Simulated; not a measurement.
# V_N (−1) in a 54-atom cell of AlN (F-43m), part 2 of 2

One charge state (−1) of a vacancy in AlN (F-43m), run in a cell of 54 host atoms with 1 N taken out.

Plane-wave PAW DFT, r2SCAN; relaxation and single points of a defect supercell at fixed charge in a uniform background.

So far: Set-up; Geometry, r2SCAN.

### 3. Single point on the relaxed structure

Level of this step: plane-wave PAW DFT, r2SCAN; single point of a charged defect supercell on the structure relaxed with r2SCAN; PAW set soft_1.

The relaxed structure is kept and the sampling changed to a 2×2×2 shifted mesh. This run also reports how far each state near the gap is spread.

The sampling is now a 2×2×2 shifted mesh.

qm1.point/input.yaml reads:

```yaml
crystal:
  checkpoint: "../qm1.relax.run"
  host: checkpoint
total_charge: -1
basis:
  ecutwfc: 500
  xc_grid: 2
hamiltonian:
  xc: r2scan
  pseudopotentials: { kind: paw, paw: { folder: soft_1 } }
kpoints:
  mp_grid: { grid: [2, 2, 2], shift: [0.5, 0.5, 0.5] }
scf:
  occupations: { method: fermi_dirac, width: 0.01 }
  max_iter: 100
output:
  forces: true
  eigenvalues: true
  charged_corrections:
    epsilon: 4.64
    static_epsilon: 8.51
    defect_position: [0.416667, 0.416667, 0.416667]
  eigenstates: { localisation: true }
  populations: true
  band_densities: [{ bands: [v1, v1] }, { bands: [c1, c1] }]
  write_density: true
  write_potential: true
  volumetric_format: npy
checkpoint:
  read: "../qm1.relax.run"
  write: "../qm1.point.run"
  compress: false
  write_wavefunctions: false
  write_every: 100000
```

Command:

```console
$ dft run input.yaml --threads 4 --pin off --max-ram 7536MiB --backend cpu --events-out ev --progress --plain --runs-dir out
```

Numbers of over 12 decimals in the logs are rounded to 6 here.

The program printed:

```text
[...]
crystal.checkpoint: the structure is that of <dir>, a `relax` run, at its step 13: its result, under r2scan at a charge of -1 e; 53 atoms read, 0 with a starting moment; crystal.structure_sha256 for this input is
[...]
Crystal: 53 atoms, lattice volume = 513.928 Å³
Basis set: ecut = 500 eV, 13107 PW (Γ), exchange–correlation on 144×144×144 points (8 copies of the dense FFT grid, shifted against one another)
Bands: 159, of which v1, the nominal top of the filled ones, is band 106 counted from 1 (105 counted from 0)
Symmetry: 1 space group operations
[...]
k-points: 4 of 8 (time reversal used)
[...]
SCF iter   8: F=-24661.805150 eV  HF=-24661.805150 eV  |F-HF|=9.53e-10  |Δ(HF+E_count)|=   4.23e-9  Δρ=1.16e-6  dr2=6.59e-9  dr2_τ=3.99e-10  ethr=4.72e-11  ⟨swp⟩=8.0  Hψ=3335  notcnv=0
SCF 1 converged in 8 iterations: F = -24661.805150 eV  dr2 = 6.59e-9
[...]
SCF converged after 8 iterations
Free energy (F): -24661.805150 eV
[...]
Internal energy: -24661.805150 eV  (E = F + TS)
E sigma→0 (E₀):  -24661.805150 eV
Fermi energy:    11.588037 eV
[...]
--- Forces (eV/Å), atoms counted from 1 ---
  atom   1  Al     0.06303814     0.06225314     0.02018524
  atom   2  N     -0.02807456    -0.02734827    -0.03558876
  [... 9 atoms left out ...]
  atom  12  N     -0.16722756     0.05062557    -0.28361427
  [... 3 atoms left out ...]
  atom  16  N     -0.07436929    -0.04924466     0.07389038
  [... 7 atoms left out ...]
  atom  24  N      0.05019769    -0.16774313    -0.28156050
  [... 1 atom left out ...]
  atom  26  N      0.03466661     0.03270918    -0.10774006
  atom  27  Al     0.15339529     0.16126708     0.17743078
  atom  28  Al     0.06052986     0.05461853    -0.17915184
  atom  29  N     -0.11042027    -0.10904638     0.03795956
  [... 2 atoms left out ...]
  atom  32  Al    -0.13150836    -0.15472066    -0.06286165
  [... 6 atoms left out ...]
  atom  39  N     -0.04753896    -0.07152220     0.07339954
  [... 4 atoms left out ...]
  atom  44  Al    -0.15959807    -0.13903184    -0.06545124
  [... 9 atoms left out ...]
  max |Σ_I F_I| component: 3.27e-3 eV/Å
--- Charged-cell corrections in eV (Makov–Payne, q = -1.000 e, ε = 4.640 of the electrons, 8.510 with the ions) ---
[...]
E_corr1          = +0.559512  (monopole, q²α_M/2εL)
  F Makov-Payne    = n/a  (the rows are of the electrons' constant alone; dft place-levels tells what screens the charge)
[...]
--- Band table (eV) ---
[...]
[... further k-points left out ...]
--- Löwdin populations: 53 sites ---
  site symbol       q [e]
     0     Al      1.8608
     1      N      6.0935
  [... 9 atoms left out ...]
    11      N      6.0872
  [... 3 atoms left out ...]
    15      N      6.0542
  [... 7 atoms left out ...]
    23      N      6.0873
  [... 1 atom left out ...]
    25      N      6.0581
    26     Al      2.2162
    27     Al      2.2260
    28      N      6.0563
  [... 2 atoms left out ...]
    31     Al      2.2231
  [... 6 atoms left out ...]
    38      N      6.0542
  [... 4 atoms left out ...]
    43     Al      2.2230
  [... 9 atoms left out ...]
  spilling = 0.008637 (of n_electrons = 212.000000)
--- Band densities, each state counted as filled ---
  window                                       electrons  max residual (eV)  cut levels
  bands: [v1, v1]                               2.000000             1.4e-9           0
  bands: [c1, c1]                               2.000000             4.2e-4           0
```

The job ended after 41 s (4 threads of Arm Neoverse V2, shared host; peak memory 2.2 GiB; 2.6 min of CPU time).

Under r2SCAN at a 2×2×2 shifted mesh the largest force component on this structure is 0.28 eV/Å, so it isn't at rest in these settings.

States next to the filling edge at the first k-point, on the run's own zero (eigenstates.tsv). The participation number counts the atoms that a state is spread over, of 53; bands count from 0.

```csv
spin,band,energy (eV),occupation,participation,largest share on,share
both,100,7.263,2.00,26.9,N53,0.08
both,101,7.285,2.00,23.8,N26,0.08
both,102,7.444,2.00,29.1,N35,0.06
both,103,7.444,2.00,32.3,N51,0.05
both,104,7.468,2.00,18.8,Al28,0.10
both,105,11.404,2.00,13.8,Al27,0.14
both,106,12.448,0.00,26.9,Al28,0.09
both,107,12.598,0.00,22.4,Al27,0.12
both,108,12.778,0.00,22.5,Al28,0.10
both,109,12.973,0.00,36.1,Al44,0.07
both,110,13.136,0.00,46.0,Al27,0.05
```

Under r2SCAN at the first k-point of a 2×2×2 shifted mesh, the highest filled state is spread over 14 of 53 atoms, and the lowest empty one, 1.04 eV above it, is spread over 27 of 53 atoms.

Valence electrons by atom (Löwdin), nearest atoms first, with the excess over far atoms of the same element, which can also hold differences between inequivalent host sites (the log counts sites from 0):

```csv
atom,distance from the centre (Å),electrons,excess
Al28,1.69,2.226,0.360
Al32,1.75,2.223,0.357
Al44,1.75,2.223,0.357
Al27,1.80,2.216,0.350
N16,2.93,6.054,-0.037
N29,2.93,6.056,-0.035
N39,2.93,6.054,-0.037
N26,2.94,6.058,-0.033
```

Smooth density of the highest filled band in the ac plane at fractional y = 0.417, through the centre, with atoms of N and Al within 0.45 Å of it.

Ten steps, logarithmic in the rise over the least value, from '_' (0.00 Å⁻³) to '@' (0.10 Å⁻³), each cell a mean:
```
::..____________......______________::==++++====--
==--..__________........____________..::--======++
++==::____________......______________..::----==++
****--____________......__________....____..::--==
++##++::..______..::::....__________::..______..::
::++##**==::____::==--::..________..::::..________
--**@@@@**--::..::====--..________..::::..______..
::==**##**--::....::--::..__________....______....
......::::----::::..____________________________..
::__..--++****++--::::......__..____......______..
--::..==**##%%%%**--------::....::....::::::..__..
--++==--**%%@@@@%%++--==++++--..====::====--::....
==**%%**==##@@@@%%**--++####**--++##******++==--==
####@@@@==++%%@@%%##--++##%%%%++==%%@@%%%%**++++++
##%%##@@##--**##%%##--++%%@@@@##==**@@%%****++++++
****==++**==--++****====##@@@@%%**--++##==----====
====--..----::::====----**%%@@%%**==..----....::--
::::::____......::::::::==**####**==........____..
__....________..........::==++++--::........______
________________......____..::::--++++==::..______
....::..________..::--::..____..++%%@@##--..______
..::::..________..::--==::____..==##@@##--..______
__::::..________..::::::::..____..--==**++::..____
____....________..........__________::****++--::..
```
Columns run along a (9.0 Å), rows up along c (9.0 Å). Atoms in or near the plane, at fractional coordinates: N at (0.08, 0.08), N at (0.08, 0.41), N at (0.08, 0.75), N at (0.41, 0.09), N at (0.42, 0.74), N at (0.75, 0.08), Al at (0.65, 0.33), N at (0.76, 0.42), N at (0.75, 0.75).

Smooth density of the lowest empty band in the ac plane at fractional y = 0.417, through the centre, with atoms of N and Al within 0.45 Å of it.

Ten steps, logarithmic in the rise over the least value, from '_' (0.001 Å⁻³) to '@' (0.056 Å⁻³), each cell a mean:
```
--..____..::--========--::..::----....::==--------
--::..____::--==++++++==--::::::--::..::----::::--
----..____..::--==++++==--::....::::....::::::..::
====::________..::========--::__..::..____..::::--
++**==::______..----====----::..__------____..::--
++##****--..__::++####==::..::..__::==++--....::--
--**##%%++--::::==%%@@%%==....::....--++++--::::::
::::++**++----==--==##%%**::..::::....::--::::::::
..__..::::::==****++------....::::::..____....::::
::..::----==++**######++--::::::::::..........::::
::..::--==++++**##%%%%##**++--::__............::::
--==--::==++++**##%%%%%%##**++--......::....::::::
--++**==::++++++++**######**++--::====--::..::::::
==++##**::--++++++====++****++--..++##++==::::::--
==++++**==::==++**++====++++++==::==****++==------
----::----::==++******++++****++==================
--::..__....--==++**************++==--::..::--====
--::..____....::==++**********++====--..__..::----
::..__..........::----==++++====----::______..::::
::..__..........--++++--::----..::++++--____......
--==--::......__--**%%**--......==##%%**--....__..
--++==--........::==####++..__..--##%%##==::..____
..--==--..__::::--++**++==::....::--==****--::....
....::::....::--====++==::..::--::..::++++==--::::
```
Columns run along a (9.0 Å), rows up along c (9.0 Å). Atoms in or near the plane, at fractional coordinates: N at (0.08, 0.08), N at (0.08, 0.41), N at (0.08, 0.75), N at (0.41, 0.09), N at (0.42, 0.74), N at (0.75, 0.08), Al at (0.65, 0.33), N at (0.76, 0.42), N at (0.75, 0.75).

Electrostatic potential energy in the ac plane at fractional y = 0.417, through the centre, with atoms of N and Al within 0.45 Å of it. With pseudopotentials it is smooth inside the atoms' cores, unlike the true potential.

Values in eV, 13 rows by 16 columns, each cell a mean:
```
 -5   5  10   6  -4  -6   0   9   9  -1  -6  -2   8  10   3  -5
  0   6  11  11   8   1   3   9  11   9   3   1   9  12  11   6
-17 -25   2  11  11  -4 -24  -3  10  10   4 -26 -17   8  10   9
 -6 -31 -18   5   3   0 -29 -29   1  -1   1 -16 -33  -7   2   0
 -4   3   5   3  -6  -4   2   1   6  -4  -6  -1   4   7   0  -6
 -3   4  11   9   0  -6   0   9  11   7  -1  -1   8  11   9   1
-10  -7   9  11  10   8   8  10  10  10   7 -14  -6  10  11   9
-17 -38 -12   4   2   7  11  11   6   0   2 -21 -37  -7   5   5
 -2  -7  -4   2  -6  -5   6  11   4  -4   0  -2  -6  -1  -1  -5
 -5   5  11  10   2  -3   3  10   9   1  -3  -4   7  11   6  -3
 -1   2  11  12  11   2  -3   9  11  10   5  -3   6  11  11   8
-18 -35  -7   8   8  -5 -37 -20   7   7   4 -29 -28   3   8   8
 -3 -20 -16   1  -5  -2 -10 -17   1  -4  -3  -7 -25  -7  -1  -4
```
Columns run along a (9.0 Å; values clipped at the 3rd and 97th percentile), rows up along c (9.0 Å). Atoms in or near the plane, at fractional coordinates: N at (0.08, 0.08), N at (0.08, 0.41), N at (0.08, 0.75), N at (0.41, 0.09), N at (0.42, 0.74), N at (0.75, 0.08), Al at (0.65, 0.33), N at (0.76, 0.42), N at (0.75, 0.75).

From the caveats of place-levels on the r2SCAN run of this state at a 2×2×2 shifted mesh, each cut to its opening words:

- charge −1: it parts from the run at its places by a charge that spreads by about 1.3 Å along one vector (1.3 Å or more is wide), by its potential at epsilon 4.64, taken [...]
- charge −1: a band-filling correction moves a carrier to the host's band edge, which changes its energy by -0.049 eV
- charge −1: the host's ions (past the first shell or, of a walk that freed a part, those that it held) aren't shown at rest: they stand up to 0.075 Å off their sites, 0.55 [...]
- charge −1: its displacements don't fall off away from the defect: farther atoms stand 0.011 Å off the host's places

### 4. What came out

```json
{"charge": "−1", "total moment": "none, the run has no spin polarisation", "energy gained in the first finished relaxation of this state as set up": "2.42 eV, from the randomly displaced start", "largest displacement from the ideal sites": "0.19 Å", "atoms nearest to the centre": "Al 1.69, Al 1.75, Al 1.75, Al 1.80, N 2.93, N 2.93, N 2.93, N 2.94 Å", "highest filled state at the first k-point": "spread over 14 of 53 atoms", "lowest empty state at the first k-point": "1.04 eV above it, spread over 27 of 53 atoms"}
```

What this shows: At charge −1 the cell relaxes by 2.42 eV from its start (a figure that depends in part on that start) in its first finished relaxation; after the last one (r2SCAN) atoms stand up to 0.19 Å from the ideal sites; at the first k-point the highest filled state is spread over 14 of 53 atoms and the lowest empty one lies 1.04 eV above it. place-levels (r2SCAN) holds charge −1 at 0 μB, and puts (0/−1) at 4.48 eV (with band filling) above the valence top, with a gap of 3.99 eV. The energy fell by 2.423 eV from the randomly displaced start; against the sites as typed, Al28 ends farthest off, by 0.19 Å, once the mean shift is taken out. Against a neutral run at the same places, place-levels reads the difference in charge as wide (1.32 Å where it is widest against the cell, wide from 1.27 Å); the carrier so read can be that of either run. Under r2SCAN at a 2×2×2 shifted mesh, the place-levels run that reads this state adds a band-filling term of -0.05 eV, which it does where it finds carriers beyond a band edge of the host. What this leaves open: the images are only 9.0 Å apart; r2SCAN makes the gap too small and tends to spread out bound carriers; force components of up to 0.28 eV/Å remain in a run at the final settings.

[Logs are printed without paths, hosts, clocks, repeated set-up lines and the standing remarks that a program may print on its own settings, such as how far it seeks lower states.]

[Hosts, paths, dates, database ids (printed as entryN), source tags and the programs' standing remarks are cut or masked in the printed files.]

[A defect's name tells the site on which it was built; relaxed atoms can leave that site.]

[For some hosts the program warned that the k-mesh of the response run may be too coarse for force constants and the static dielectric constant; such warnings are not shown here.]
